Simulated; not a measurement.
# AlN (P6_3mc): F_N, q = 0, part 2 of 2

How does the lattice of AlN (P6_3mc) respond to F_N at charge 0, and which states lie at the filling edge? The model is a cell of 72 host atoms with 1 N taken out and 1 F put in.

Plane-wave PAW DFT, r2SCAN; relaxation and single points of a defect supercell.

So far: The starting structure; Relaxing the atoms, r2SCAN.

## (2) Relaxing the atoms, r2SCAN (continued)

Level of this step: plane-wave PAW DFT, r2SCAN; relaxation of all atoms of a defect supercell; PAW set soft_1.

Relaxation path:

```
step  energy less that of the first step (eV)  largest force component (eV/Å)
   1                                   0.0000                          3.8263
   2                                  -2.1673                          2.3988
   3                                  -3.7395                          3.2358
   4                                  -4.4642                          2.2849
   5                                  -4.7295                          0.6142
   6                                  -4.7609                          0.8898
   7                                  -4.8081                          0.4349
   8                                  -4.8916                          0.5231
   9                                  -4.9807                          0.2443
  10                                  -4.4706                          2.3719
  11                                  -5.0088                          0.2927
  12                                  -5.0255                          0.1893
  13                                  -5.0316                          0.1195
  14                                  -5.0333                          0.0534
  15                                  -5.0028                          0.2111
  16                                  -5.0348                          0.0110
```

Relaxation steps 10, 15 were tried and not accepted.

The atoms that moved most (Å, from the sites as typed, ahead of the random displacement, the mean shift of all atoms taken out):

| atom | dx | dy | dz | length |
| --- | --- | --- | --- | --- |
| F35 | 0.035 | 0.750 | -0.655 | 0.997 |
| Al33 | 0.008 | 0.064 | -0.419 | 0.424 |
| N32 | 0.000 | -0.089 | 0.145 | 0.170 |
| Al26 | -0.012 | 0.028 | 0.149 | 0.152 |
| N60 | 0.074 | 0.023 | -0.105 | 0.131 |
| N36 | -0.059 | 0.016 | -0.096 | 0.113 |
| Al34 | 0.019 | -0.061 | 0.073 | 0.097 |
| Al62 | 0.044 | 0.013 | -0.081 | 0.093 |

The largest force component ends at 0.0110 eV/Å, within the tolerance of 0.02 eV/Å. The energy fell by 5.03 eV, counted from the randomly displaced start.

Neighbours of F35 at the end:

```
atom  distance (Å)
Al33         1.799
Al58         1.991
Al34         2.051
 N60         2.515
 N36         2.542
 N67         2.556
 N43         2.584
Al65         2.751
Al41         2.784
```

## (3) Levels and charges at this geometry

The relaxed structure is kept and the sampling changed to a 2×2×2 shifted mesh. This run also reports how far each state near the gap is spread.

The sampling is now a 2×2×2 shifted mesh.

File q0.point/input.yaml:

```yaml
crystal:
  checkpoint: "../q0.relax.run"
  host: checkpoint
basis:
  ecutwfc: 500
  xc_grid: 2
hamiltonian:
  xc: r2scan
  pseudopotentials: { kind: paw, paw: { folder: soft_1 } }
kpoints:
  mp_grid: { grid: [2, 2, 2], shift: [0.5, 0.5, 0.5] }
scf:
  occupations: { method: fermi_dirac, width: 0.01 }
  max_iter: 80
output:
  forces: true
  eigenvalues: true
  charged_corrections:
    epsilon: [4.49, 4.49, 4.72]
    static_epsilon: [8.15, 8.15, 9.65]
    defect_position: [0.555556, 0.444444, 0.440398]
  eigenstates: { localisation: true }
  populations: true
  band_densities: [{ bands: [v1, v1] }, { bands: [c1, c1] }]
  write_density: true
  write_potential: true
  volumetric_format: npy
checkpoint:
  read: "../q0.relax.run"
  write: "../q0.point.run"
  compress: false
  write_wavefunctions: false
  write_every: 100000
```

Run with:

```bash
$ dft run input.yaml --threads 4 --pin off --max-ram 7536MiB --backend cpu --events-out ev --progress --plain --runs-dir out
```

Numbers of over 12 decimals in the logs are rounded to 6 here.

The log of the run:

```text
[...]
crystal.checkpoint: the structure is that of <dir>, a `relax` run, at its step 16: its result, under r2scan at a charge of 0 e; 72 atoms read, 0 with a starting moment; crystal.structure_sha256 for this input is
[...]
Crystal: 72 atoms, lattice volume = 748.907 Å³
Basis set: ecut = 500 eV, 18913 PW (Γ), exchange–correlation on 144×144×150 points (8 copies of the dense FFT grid, shifted against one another)
Bands: 217, of which v1, the nominal top of the filled ones, is band 145 counted from 1 (144 counted from 0)
Symmetry: 1 space group operations
[...]
k-points: 4 of 8 (time reversal used)
[...]
Stability of the state it starts from, as read at its close in the unpolarized treatment: not read negative (Ritz values of 1 − χ₀K, real part plus size of imaginary part, from 0.98 to 1.4, by its mixing steps under no symmetry)
[...]
SCF iter   6: F=-33845.441616 eV  HF=-33845.441616 eV  |F-HF|=8.51e-9  |Δ(HF+E_count)|=   4.24e-8  Δρ=2.84e-6  dr2=4.41e-8  dr2_τ=4.64e-9  ethr=3.45e-11  ⟨swp⟩=14.5  Hψ=6094  notcnv=0
SCF 1 converged in 6 iterations: F = -33845.441616 eV  dr2 = 4.41e-8
[...]
SCF converged after 6 iterations
Free energy (F): -33845.441616 eV
[...]
Internal energy: -33845.441616 eV  (E = F + TS)
E sigma→0 (E₀):  -33845.441616 eV
Fermi energy:    10.583386 eV
[...]
--- Forces (eV/Å), atoms counted from 1 ---
  atom   1  Al     0.02892654    -0.01640399    -0.04431493
  atom   2  Al    -0.03671839     0.02540650    -0.01473412
  [... 23 atoms left out ...]
  atom  26  Al     0.00255538    -0.04928384    -0.00995308
  atom  27  N      0.02622722    -0.00965255     0.03184053
  atom  28  N     -0.04982952     0.02755050     0.00696208
  [... 4 atoms left out ...]
  atom  33  Al     0.02851037    -0.01508620    -0.01074592
  atom  34  Al    -0.03741663     0.04629819    -0.04156559
  atom  35  F     -0.03607652    -0.02188695    -0.03534010
  [... 1 atom left out ...]
  atom  37  Al     0.03558839    -0.00358555     0.02293644
  [... 5 atoms left out ...]
  atom  43  N      0.02363599    -0.00087730     0.03321761
  [... 14 atoms left out ...]
  atom  58  Al     0.03263519     0.02300294     0.01881294
  atom  59  N      0.04445128    -0.03026245     0.02830907
  [... 13 atoms left out ...]
  max |Σ_I F_I| component: 7.39e-3 eV/Å
--- Band table (eV) ---
[...]
[... further k-points left out ...]
--- Löwdin populations: 72 sites ---
  site symbol       q [e]
     0     Al      1.8613
     1     Al      1.8701
  [... 23 atoms left out ...]
    25     Al      2.2500
    26      N      6.0516
    27      N      6.0659
  [... 4 atoms left out ...]
    32     Al      1.7968
    33     Al      1.9915
    34      F      7.4563
  [... 1 atom left out ...]
    36     Al      1.9184
  [... 5 atoms left out ...]
    42      N      6.0585
  [... 14 atoms left out ...]
    57     Al      1.9627
    58      N      6.0561
  [... 13 atoms left out ...]
  spilling = 0.008450 (of n_electrons = 290.000000)
--- Band densities, each state counted as filled ---
  window                                       electrons  max residual (eV)  cut levels
  bands: [v1, v1]                               2.000000             3.4e-9           0
  bands: [c1, c1]                               2.000000             9.4e-5           0
```

It took 80 s on 4 threads of Arm Neoverse V1, shared host; peak memory 3.9 GiB.

Under r2SCAN at a 2×2×2 shifted mesh the largest force component on this structure is 0.05 eV/Å.

States next to the filling edge at the first k-point, on the run's own zero (eigenstates.tsv). The participation number counts the atoms that a state is spread over, of 72; bands count from 0.

```
spin  band  energy (eV)  occupation  participation  largest share on  share
both   139        6.350        2.00           37.8               N15   0.05
both   140        6.505        2.00           43.9               N19   0.04
both   141        6.563        2.00           36.5               N39   0.07
both   142        6.569        2.00           40.7               N15   0.04
both   143        6.693        2.00           43.4               N71   0.03
both   144        9.165        2.00            9.0              Al26   0.25
both   145       12.016        0.00           13.2              Al26   0.15
both   146       12.346        0.00           18.2              Al26   0.12
both   147       12.840        0.00           62.6              Al33   0.03
both   148       12.955        0.00           64.6               N39   0.03
both   149       13.108        0.00           65.1              Al33   0.02
```

Under r2SCAN at the first k-point of a 2×2×2 shifted mesh, the highest filled state is spread over 9 of 72 atoms, and the lowest empty one, 2.85 eV above it, is spread over 13 of 72 atoms.

Valence electrons by atom (Löwdin), nearest atoms first, with the excess over far atoms of the same element, which can also hold differences between inequivalent host sites (the log counts sites from 0):

| atom | distance from the centre (Å) | electrons | excess |
| --- | --- | --- | --- |
| F35 | 1.00 | 7.456 | - |
| Al34 | 1.87 | 1.992 | 0.129 |
| Al58 | 1.88 | 1.963 | 0.100 |
| Al26 | 1.91 | 2.250 | 0.387 |
| Al33 | 2.32 | 1.797 | -0.066 |
| Al37 | 3.03 | 1.918 | 0.056 |
| N28 | 3.06 | 6.066 | -0.005 |
| N59 | 3.07 | 6.056 | -0.014 |

Smooth density of the highest filled band in the bc plane at fractional x = 0.556, through the centre, with atoms of Al and N and F within 0.45 Å of it.

Ten steps, logarithmic in the rise over the least value, from '_' (0.00 Å⁻³) to '@' (0.18 Å⁻³), each cell a mean:
```
__..::::..______________________________..::..______
____::==--__________________________..----..________
____::--..____________________________::--..________
____..______________________________________________
__________..______________________....______________
__________..____..::..____....____....______________
____________..::--::______..::::..__________________
____________::::::..--==--....::::__________________
____________....::==******==::......________________
____________..==**##%%%%%%##++--____________________
..____....__--**%%@@@@@@@@%%##++::________________..
--::..--==..==##@@@@@@@@%%%%##++--..______....__..::
==++++####--==##%%@@@@%%**++==--::..::----==::..::--
==****####--::**##%%##++==**==__....::==--==::..::--
--==----==::..==++++==::%%@@**______..........__..::
::::____..____::----::..++++--::..________________..
________________..........::--::..__________________
________________________..::::..____________________
____________________________________________________
____________________________________________________
____________________________________________________
____________________________________________________
____________________________________________________
__......________________________________......______
```
Columns run along b (9.3 Å), rows up along c (10.0 Å). Atoms in or near the plane, at fractional coordinates: Al at (0.11, 0.25), N at (0.11, 0.44), Al at (0.11, 0.75), N at (0.11, 0.94), Al at (0.45, 0.21), F at (0.54, 0.37), Al at (0.44, 0.74), N at (0.45, 0.94), Al at (0.78, 0.25), N at (0.77, 0.44), Al at (0.78, 0.75), N at (0.78, 0.94).

Smooth density of the lowest empty band in the bc plane at fractional x = 0.556, through the centre, with atoms of Al and N and F within 0.45 Å of it.

Ten steps, logarithmic in the rise over the least value, from '0' (0.00 × 1e-2 Å⁻³) to '9' (7.79 × 1e-2 Å⁻³), each cell a mean:
```
01222000001100000013321000
00122000001210000024520000
00010000000100001002421000
00001221100000012211010000
00002332110000012332000000
00002443100000112332000000
00002331000000111221000000
00000112333221121000000000
00011356664433322100000000
00013578876445543210000000
10012589986446665420000011
21464489997446665421220023
43599368986334544323441134
55589447764213322112441245
55345235553037841101221245
44201023432047752100001234
33200122221024431100001123
11000011111001111000000001
00000000000000000000000000
00000000000000000000000000
00000110000000000000000000
00000010000000000000011110
10000000000000000000011111
11110000000000000000111111
```
Columns run along b (9.3 Å), rows up along c (10.0 Å). Atoms in or near the plane, at fractional coordinates: Al at (0.11, 0.25), N at (0.11, 0.44), Al at (0.11, 0.75), N at (0.11, 0.94), Al at (0.45, 0.21), F at (0.54, 0.37), Al at (0.44, 0.74), N at (0.45, 0.94), Al at (0.78, 0.25), N at (0.77, 0.44), Al at (0.78, 0.75), N at (0.78, 0.94).

Electrostatic potential energy in the bc plane at fractional x = 0.556, through the centre, with atoms of Al and N and F within 0.45 Å of it. With pseudopotentials it is smooth inside the atoms' cores, unlike the true potential.

Ten even steps from '0' (-31 eV) to '9' (12 eV), each cell a mean:
```
84003877783005877872016877
84002888882004888871006988
97447999997348999985258999
97667899998778999987678999
75775799975666899866766899
66997689867996799868986799
76886799867986799867976899
87666899976656899976567999
99888999998888999998889999
99999998999999999999999999
89999877799999877899999878
88668876789999766887578766
85002887899998877861017877
95002899999985688961017988
98436999999930289985369999
98767899999842489987678999
86676799987666899866766899
76997689975665799758985899
76886689866996689867976899
87656899876886799976567999
99888999986556899998889999
99999999998888999999999999
89999988899999888899999877
88668876788668877888678766
```
Columns run along b (9.3 Å; values clipped at the 3rd and 97th percentile), rows up along c (10.0 Å). Atoms in or near the plane, at fractional coordinates: Al at (0.11, 0.25), N at (0.11, 0.44), Al at (0.11, 0.75), N at (0.11, 0.94), Al at (0.45, 0.21), F at (0.54, 0.37), Al at (0.44, 0.74), N at (0.45, 0.94), Al at (0.78, 0.25), N at (0.77, 0.44), Al at (0.78, 0.75), N at (0.78, 0.94).

From the caveats of place-levels on the r2SCAN run of this state at a 2×2×2 shifted mesh, each cut to its opening words:

- charge 0: its displacements don't fall off away from the defect: farther atoms stand 0.027 Å off the host's places

## (4) Summary of results

| Property | Result |
| --- | --- |
| charge | 0 |
| total moment | none, the run has no spin polarisation |
| energy gained in the first finished relaxation of this state as set up | 5.03 eV, from the randomly displaced start |
| largest displacement from the ideal sites | 1.00 Å |
| neighbours of F35 | Al 1.80, Al 1.99, Al 2.05, N 2.51, N 2.54, N 2.56, N 2.58 Å |
| move of F35 off its site | 1.00 Å |
| highest filled state at the first k-point | spread over 9 of 72 atoms |
| lowest empty state at the first k-point | 2.85 eV above it, spread over 13 of 72 atoms |

**Reading.** At charge 0 the cell relaxes by 5.03 eV from its start (a figure that depends in part on that start) in its first finished relaxation; after the last one (r2SCAN) atoms stand up to 1.00 Å from the ideal sites; at the first k-point the highest filled state is spread over 9 of 72 atoms and the lowest empty one lies 2.85 eV above it. place-levels (r2SCAN) holds charge 0 at 0 μB, and puts (+1/0) at 2.92 eV (no change of the lowest state) and (0/−1) at 4.74 eV above the valence top, with a gap of 4.88 eV. The energy fell by 5.035 eV from the randomly displaced start; against the sites as typed, F35 ends farthest off, by 1.00 Å, once the mean shift is taken out. F35 ends 1.00 Å from where it was put, so the defect's name tells the start alone. What this leaves open: r2SCAN makes the gap too small and tends to spread out bound carriers.

[Logs are printed without paths, hosts, clocks, repeated set-up lines and the standing remarks that a program may print on its own settings, such as how far it seeks lower states.]

[Hosts, paths, dates, database ids (printed as entryN), source tags and the programs' standing remarks are cut or masked in the printed files.]

[A defect's name tells the site on which it was built; relaxed atoms can leave that site.]

[For some hosts the program warned that the k-mesh of the response run may be too coarse for force constants and the static dielectric constant; such warnings are not shown here.]
